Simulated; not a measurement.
# Optical spectrum of RbBr, level by level

How far do the settings move the optical read-outs of RbBr? The cell comes from an older database entry, whose edges can differ from later determinations, mostly by under a per cent.

Calculated with an electronic-structure code; DFT, PBE, plane-wave PAW, default files, scalar-relativistic, independent-particle optical response without local fields.

The database entry behind the starting cell differs from later determinations by our own check (about 0.5 % short), so it need not match the best structure at ambient conditions.

## (1) The starting structure

Symmetry: Fm-3m, No. 225, cubic system. The conventional cell has a = 6.854 Å, b = 6.854 Å, c = 6.854 Å, α = 90.00°, β = 90.00°, γ = 90.00°. Nearest to Rb lie 6 Br at 3.43 Å. Br has 6 Rb at 3.43 Å nearest. Farther neighbours and most contacts between anions are not listed.

## (2) Spectrum

The spectrum is a sum over vertical transitions between filled and empty bands at the fixed density, so many empty bands are needed.

Contents of input.yaml:

```yaml
crystal:
  lattice:
    - [0.0, 3.427, 3.427]
    - [3.427, 0.0, 3.427]
    - [3.427, 3.427, 0.0]
  atoms:
    - { symbol: Rb, position: [0.0, 0.0, 0.0] }
    - { symbol: Br, position: [0.5, 0.5, 0.5] }
kpoints:
  mp_grid: { grid: [6, 6, 6] }
scf:
  occupations: { method: fixed }
hamiltonian:
  xc: pbe
  pseudopotentials: { kind: paw }
output:
  optics:
    e_range: [0, 22]
    de: 0.05
    sigma: 0.15
    nscf_kmesh: { grid: [10, 10, 10] }
    bands: { spectra_wanted_up_to: 22 }
```

On the command line:

```bash
dft run input.yaml --threads 4 --pin off --max-ram 8192MiB --backend cpu --events-out ev --progress --plain --runs-dir out
```

Numbers of over 12 decimals in the logs are rounded to 6 here.

Output:

```text
[...]
Crystal: 2 atoms, lattice volume = 80.496 Å³
Basis set: ecut = 420 eV, 1591 PW (Γ)
Bands: 12, of which v1, the nominal top of the filled ones, is band 8 counted from 1 (7 counted from 0)
[...]
Space group: Fm-3m (ITA 225), of the structure as read, at distance tolerance 4.3e-5 Å
k-points: 16 of 216
[...]
preconditioner: auto → none  [insulator: Δε(μ)=4.357 eV  Ē_g=13.347 eV  n_scr=14 (ndim 8)  ℏωp=15.5 eV  f_vac=0.082  ε∞_Penn≈2.3]
[...]
SCF 1 converged in 7 iterations: F = -6054.053396 eV  dr2 = 6.19e-13
[...]
SCF converged after 7 iterations
Free energy (F): -6054.053396 eV
[...]
Fermi energy:    1.219748 eV
[...]
(head of the table of spectra)
# eps_inf(xx yy zz) = 2.818943 2.818943 2.818943
# eps_inf_bands = all
# eps_inf_summed_bands(xx yy zz) = 2.814603 2.814603 2.814603
# eps_inf_completed(xx yy zz) = 2.818943 2.818943 2.818943
# k_sum = mesh_cells
# eps2_relative_error = 0.0018
# eps_inf_relative_error = 0.0038
# f_sum_n_eff(xx yy zz) = 15.083853 15.083853 15.083853 of n_electrons = 16.000000
# f_sum_n_eff_momentum_only(xx yy zz) = 15.550501 15.550501 15.550501
# n_bands = 48
# n_bands_set_by = photon_energy
# valid_up_to_ev = 31.641777
# evaluated_top_ev = 60.900000
# all_electron_strengths = true
# band_completion = completed
# lanczos_steps = 5
# wanted_up_to_ev = 22.000000
# change_inside_cells = 0.0001 (estimated)
```

Wall time 8.5 s (4 threads of AMD EPYC 7R43, shared host); peak memory 0.74 GiB.

Read-outs, printed or worked out from the files:

- electronic dielectric constant ε∞, mean over x, y and z (by symmetry where fewer were run): 2.819
- absorption onset, first axis (α over 10⁴ cm⁻¹, or the direct gap if that lies higher): 4.365 eV
- main peak of Im epsilon, first axis: 7.177 eV
- least direct gap on the mesh: 4.365 eV
- bands summed: 48
- spectra valid up to: 31.64 eV
- program's estimate of the k-sum error in Im epsilon: 0.18 %
- electrons in the f-sum: 15.08

The Im ε, any direction has structure finer than the step of the table below, so its rows give means over 0.5 eV, whole bins alone (the curve runs from 0 to 22 eV). Peaks (eV: height): 7.20: 4.80, 9.20: 4.74, 14.45: 2.58, 17.60: 2.67, 19.55: 2.26.

Table of Im ε, any direction by photon energy; means over each step:

photon energy (eV), Im ε, any direction and a bar:
```
      3.5       0.00 
      4.0       0.00 
      4.5       0.26 ##
      5.0       0.61 ####
      5.5       0.87 ######
      6.0       1.79 #############
      6.5       2.78 ####################
      7.0       4.09 #############################
      7.5       3.04 ######################
      8.0       1.74 ############
      8.5       2.26 ################
      9.0       4.23 ##############################
      9.5       3.90 ############################
     10.0       2.57 ##################
     10.5       1.38 ##########
     11.0       0.80 ######
     11.5       0.89 ######
     12.0       0.89 ######
     12.5       0.96 #######
     13.0       0.60 ####
     13.5       0.43 ###
     14.0       1.38 ##########
     14.5       2.42 #################
     15.0       1.91 ##############
     15.5       1.83 #############
     16.0       1.25 #########
     16.5       0.76 #####
     17.0       1.52 ###########
     17.5       2.45 #################
     18.0       2.08 ###############
     18.5       1.28 #########
     19.0       1.03 #######
     19.5       1.82 #############
     20.0       0.95 #######
     20.5       0.79 ######
     21.0       0.75 #####
     21.5       0.35 ##
```

## (3) Sum at the mesh points, 9×9×9

How good is the plain sum over mesh points?

input.yaml, as its differences from that of step 2:

```diff
@@ -20,3 +20,4 @@
     sigma: 0.15
-    nscf_kmesh: { grid: [10, 10, 10] }
+    nscf_kmesh: { grid: [9, 9, 9] }
+    kdotp_interpolation: "off"
     bands: { spectra_wanted_up_to: 22 }
```

Output:

```text
[...]
Crystal: 2 atoms, lattice volume = 80.496 Å³
Basis set: ecut = 420 eV, 1591 PW (Γ)
Bands: 12, of which v1, the nominal top of the filled ones, is band 8 counted from 1 (7 counted from 0)
[...]
k-points: 16 of 216
[...]
SCF 1 converged in 7 iterations: F = -6054.053396 eV  dr2 = 6.19e-13
[...]
SCF converged after 7 iterations
Free energy (F): -6054.053396 eV
[...]
Fermi energy:    1.219748 eV
[...]
(head of the table of spectra)
# eps_inf(xx yy zz) = 2.818836 2.818836 2.818836
# eps_inf_bands = all
# eps_inf_summed_bands(xx yy zz) = 2.814505 2.814505 2.814505
# eps_inf_completed(xx yy zz) = 2.818836 2.818836 2.818836
# k_sum = mesh_points (output.optics.kdotp_interpolation: off)
# eps_inf_relative_error = 0.0030
# f_sum_n_eff(xx yy zz) = 15.083234 15.083234 15.083234 of n_electrons = 16.000000
# f_sum_n_eff_momentum_only(xx yy zz) = 15.552606 15.552606 15.552606
# n_bands = 48
# n_bands_set_by = photon_energy
# valid_up_to_ev = 31.870521
# evaluated_top_ev = 60.600000
# all_electron_strengths = true
# band_completion = completed
# lanczos_steps = 5
# wanted_up_to_ev = 22.000000
```

It took 3.7 s on 4 threads; peak memory 0.46 GiB; 13 s of CPU time.

Read-outs, printed or worked out from the files:

| Property | Result |
| --- | --- |
| spectra valid up to | 31.87 eV |

The sum runs over mesh points 0.18 Å⁻¹ apart with no interpolation, so peaks are partly noise of the mesh and static values carry its error.

The Im ε has structure finer than the step of the table below, so its rows give means over 1 eV, whole bins alone (the curve runs from 0 to 22 eV). Peaks (eV: height): base run 7.2: 4.80, 9.2: 4.74, 14.4: 2.58, 17.6: 2.67, 19.6: 2.26; sum at the mesh points, 9×9×9 6.8: 4.00, 7.2: 5.34, 7.6: 3.35, 8.9: 4.85, 9.2: 4.83, 9.7: 4.02, 14.4: 2.56.

The runs together. The Im ε by photon energy; means over each step:

```
photon energy (eV)  base run  sum at the mesh points, 9×9×9
                 3         0                              0
                 4    0.0336                         0.0255
                 5     0.600                          0.655
                 6      1.77                           1.72
                 7      3.68                           3.62
                 8      1.93                           2.02
                 9      3.88                           3.81
                10      2.56                           2.61
                11     0.905                          0.885
                12     0.923                          0.934
                13     0.644                          0.623
                14      1.42                           1.43
                15      2.04                           2.07
                16      1.23                           1.21
                17      1.53                           1.53
                18      2.06                           2.05
                19      1.19                           1.19
                20      1.15                           1.13
                21     0.701                          0.712
```

ε∞ stays at 2.82 and the least direct gap stays at 4.36 eV, in 43 % of the base run's time.

## (4) Norm-conserving files

Against step 2, at the same geometry, the potentials and the cutoff change.

Another family of potentials for the same physics.

This step: DFT, PBE, plane waves, norm-conserving files, scalar-relativistic, independent-particle optical response without local fields.

input.yaml, the sections that differ from step 3:

```yaml
hamiltonian:
  xc: pbe
  pseudopotentials: { kind: nc }
output:
  optics:
    e_range: [0, 22]
    de: 0.05
    sigma: 0.15
    nscf_kmesh: { grid: [10, 10, 10] }
    bands: { spectra_wanted_up_to: 22 }
# crystal, kpoints, scf: as in step 3
```

The cutoff isn't typed and follows the default for these files.

Output:

```text
[...]
Crystal: 2 atoms, lattice volume = 80.496 Å³
Basis set: ecut = 630 eV, 2891 PW (Γ)
Bands: 12, of which v1, the nominal top of the filled ones, is band 8 counted from 1 (7 counted from 0)
[...]
k-points: 16 of 216
[...]
SCF 1 converged in 7 iterations: F = -1271.060505 eV  dr2 = 2.90e-8
[...]
SCF converged after 7 iterations
Free energy (F): -1271.060505 eV
[...]
Fermi energy:    1.268397 eV
[...]
(head of the table of spectra)
# eps_inf(xx yy zz) = 2.831302 2.831302 2.831302
# eps_inf_bands = all
# eps_inf_summed_bands(xx yy zz) = 2.826879 2.826879 2.826879
# eps_inf_completed(xx yy zz) = 2.831302 2.831302 2.831302
# k_sum = mesh_cells
# eps2_relative_error = 0.0019
# eps_inf_relative_error = 0.0038
# f_sum_n_eff(xx yy zz) = 15.285347 15.285347 15.285347 of n_electrons = 16.000000
# f_sum_n_eff_momentum_only(xx yy zz) = 14.789873 14.789873 14.789873
# n_bands = 47
# n_bands_set_by = photon_energy
# valid_up_to_ev = 31.496087
# evaluated_top_ev = 60.500000
# band_completion = completed
# lanczos_steps = 6
# wanted_up_to_ev = 22.000000
# change_inside_cells = 0.0001 (estimated)
```

The job ended after 8.9 s (4 threads; peak memory 0.77 GiB).

This step gave:

| Property | Result |
| --- | --- |
| electronic dielectric constant ε∞, mean over x, y and z (by symmetry where fewer were run) | 2.831 |
| absorption onset, first axis (α over 10⁴ cm⁻¹, or the direct gap if that lies higher) | 4.364 eV |
| least direct gap on the mesh | 4.364 eV |
| bands summed | 47 |
| spectra valid up to | 31.50 eV |
| program's estimate of the k-sum error in Im epsilon | 0.19 % |
| electrons in the f-sum | 15.29 |

The Im ε has structure finer than the step of the table below, so its rows give means over 0.5 eV, whole bins alone (the curve runs from 0 to 22 eV). Peaks (eV: height): base run 7.20: 4.80, 9.20: 4.74, 14.45: 2.58, 17.60: 2.67, 19.55: 2.26; norm-conserving files 7.20: 4.81, 9.20: 4.76, 14.45: 2.61, 17.60: 2.71, 19.55: 2.30.

The runs together. Im ε against photon energy; means over each step:

```
photon energy (eV)  base run  norm-conserving files
               3.5         0                      0
               4.0   0.00249                0.00250
               4.5     0.259                  0.258
               5.0     0.613                  0.612
               5.5     0.865                  0.863
               6.0      1.79                   1.79
               6.5      2.78                   2.78
               7.0      4.09                   4.09
               7.5      3.04                   3.04
               8.0      1.74                   1.75
               8.5      2.26                   2.27
               9.0      4.23                   4.25
               9.5      3.90                   3.92
              10.0      2.57                   2.59
              10.5      1.38                   1.39
              11.0     0.803                  0.811
              11.5     0.890                  0.899
              12.0     0.885                  0.896
              12.5     0.957                  0.970
              13.0     0.604                  0.612
              13.5     0.435                  0.440
              14.0      1.38                   1.40
              14.5      2.42                   2.44
              15.0      1.91                   1.93
              15.5      1.83                   1.85
              16.0      1.25                   1.26
              16.5     0.759                  0.768
              17.0      1.52                   1.53
              17.5      2.45                   2.48
              18.0      2.08                   2.11
              18.5      1.28                   1.31
              19.0      1.03                   1.05
              19.5      1.82                   1.85
              20.0     0.949                  0.970
              20.5     0.794                  0.809
              21.0     0.749                  0.768
              21.5     0.348                  0.358
```

ε∞ goes from 2.82 to 2.83, the least direct gap stays at 4.36 eV, the onset stays at 4.36 eV and the main peak stays at 7.18 eV, at about the same cost.

## (5) All-electron LAPW

An all-electron basis checks the pseudopotential approximation; it sums at mesh points, without interpolation.

This step: DFT, PBE, all-electron LAPW, scalar-relativistic, independent-particle optical response without local fields.

input.yaml, as its differences from that of step 4:

```diff
@@ -14,3 +14,3 @@
   xc: pbe
-  pseudopotentials: { kind: nc }
+  pseudopotentials: { kind: all_electron, lapw: {} }
 output:
```

Output:

```text
[...]
Crystal: 2 atoms, lattice volume = 80.496 Å³
Basis set: ecut = 139.470152 eV, 307 PW (Γ), exchange–correlation at level 2
Bands: 30, of which v1, the nominal top of the filled ones, is band 25 counted from 1 (24 counted from 0)
[...]
k-points: 16 of 216
[...]
SCF 1 converged in 9 iterations: F = -152051.290525 eV  dr2 = 1.84e-12
[...]
SCF converged after 9 iterations
Free energy (F): -152051.290525 eV
[...]
Fermi energy:    2.681385 eV
[...]
(head of the table of spectra)
# eps_inf(xx yy zz) = 2.816639 2.816639 2.816639
# eps_inf_bands = summed_not_served
# eps_inf_summed_bands(xx yy zz) = 2.816639 2.816639 2.816639
# eps_inf_relative_error = 0.0022
# f_sum_n_eff(xx yy zz) = 16.465523 16.465523 16.465523 of n_electrons = 50.000000
# n_bands = 71
# n_bands_set_by = photon_energy
# valid_up_to_ev = 34.747432
# evaluated_top_ev = 269.000000
```

Run time: 12 s. Hardware: 4 threads; peak memory 0.41 GiB; 46 s of CPU time.

Numbers from this step:

| Item | Value |
| --- | --- |
| electronic dielectric constant ε∞, mean over x, y and z (by symmetry where fewer were run) | 2.817 |
| least direct gap on the mesh | 4.365 eV |
| bands summed | 71 |
| spectra valid up to | 34.75 eV |
| electrons in the f-sum | 16.47 |

The sum runs over mesh points 0.16 Å⁻¹ apart with no interpolation, so peaks are partly noise of the mesh and static values carry its error.

The Im ε has structure finer than the step of the table below, so its rows give means over 0.5 eV, whole bins alone (the curve runs from 0 to 22 eV). Peaks (eV: height): base run 7.20: 4.80, 9.20: 4.74, 14.45: 2.58, 17.60: 2.67, 19.55: 2.26; all-electron LAPW 6.55: 3.75, 7.05: 4.85, 9.20: 4.66, 14.40: 2.58, 17.60: 2.82, 19.55: 2.38.

The runs together. Table of Im ε by photon energy; means over each step:

```
photon energy (eV)  base run  all-electron LAPW
               3.5         0                  0
               4.0   0.00249            0.00519
               4.5     0.259              0.293
               5.0     0.613              0.603
               5.5     0.865              0.782
               6.0      1.79               1.83
               6.5      2.78               2.87
               7.0      4.09               4.00
               7.5      3.04               3.03
               8.0      1.74               1.79
               8.5      2.26               2.21
               9.0      4.23               4.19
               9.5      3.90               3.95
              10.0      2.57               2.59
              10.5      1.38               1.35
              11.0     0.803              0.797
              11.5     0.890              0.870
              12.0     0.885              0.924
              12.5     0.957              0.947
              13.0     0.604              0.611
              13.5     0.435              0.410
              14.0      1.38               1.38
              14.5      2.42               2.40
              15.0      1.91               1.93
              15.5      1.83               1.83
              16.0      1.25               1.23
              16.5     0.759              0.743
              17.0      1.52               1.54
              17.5      2.45               2.48
              18.0      2.08               2.03
              18.5      1.28               1.31
              19.0      1.03               1.01
              19.5      1.82               1.85
              20.0     0.949              0.931
              20.5     0.794              0.779
              21.0     0.749              0.765
              21.5     0.348              0.354
```

ε∞ stays at 2.82 and the least direct gap hardly moves (4.365 to 4.365 eV), at 1.4 times the base run's time. This run lacks the estimate for the higher bands; the summed bands alone gave 2.81 in the other. Part of this change is the error of a sum at mesh points without interpolation, not the method.

## (6) The ladder

Times are for 4 threads of AMD EPYC 7R43, shared host. The series side by side:

```
no.                                              run  electronic dielectric constant ε∞, mean over x, y and z (by symmetry where fewer were run)  least direct gap on the mesh (eV)   time  memory (GiB)
  1                                         spectrum                                                                                       2.819                              4.365  8.5 s          0.74
  2  sum at the mesh points, 9×9×9 (k not converged)                                                                                       2.819                              4.365  3.7 s          0.46
  3                            norm-conserving files                                                                                       2.831                              4.364  8.9 s          0.77
  4              all-electron LAPW (k not converged)                                                                                       2.817                              4.365   12 s          0.41
```

## (7) What came out

- electronic dielectric constant ε∞, mean over x, y and z (by symmetry where fewer were run) (independent particles): 2.82
- absorption onset, first axis (α over 10⁴ cm⁻¹, or the direct gap if that lies higher): 4.36 eV
- main peak of Im epsilon, first axis: 7.18 eV

What this shows: ε∞ changes by under 1 % in “norm-conserving files”, “all-electron LAPW” and “sum at the mesh points, 9×9×9”. Absorption passes 10⁴ cm⁻¹ from the direct gap on, 4.36 eV, in the ultraviolet, so the visible is passed. Excitons and phonon-assisted transitions are missing, and so are local fields; PBE gaps are as a rule too small, which pulls the onset down and ε∞ up. In the base run ε includes the program's bounded estimate of what the bands above those summed add.

[Logs are printed without paths, hosts, clocks, repeated set-up lines and the standing remarks that a program may print on its own settings, such as how far it seeks lower states.]

[Hosts, paths, dates, database ids (printed as entryN), source tags and the programs' standing remarks are cut or masked in the printed files.]
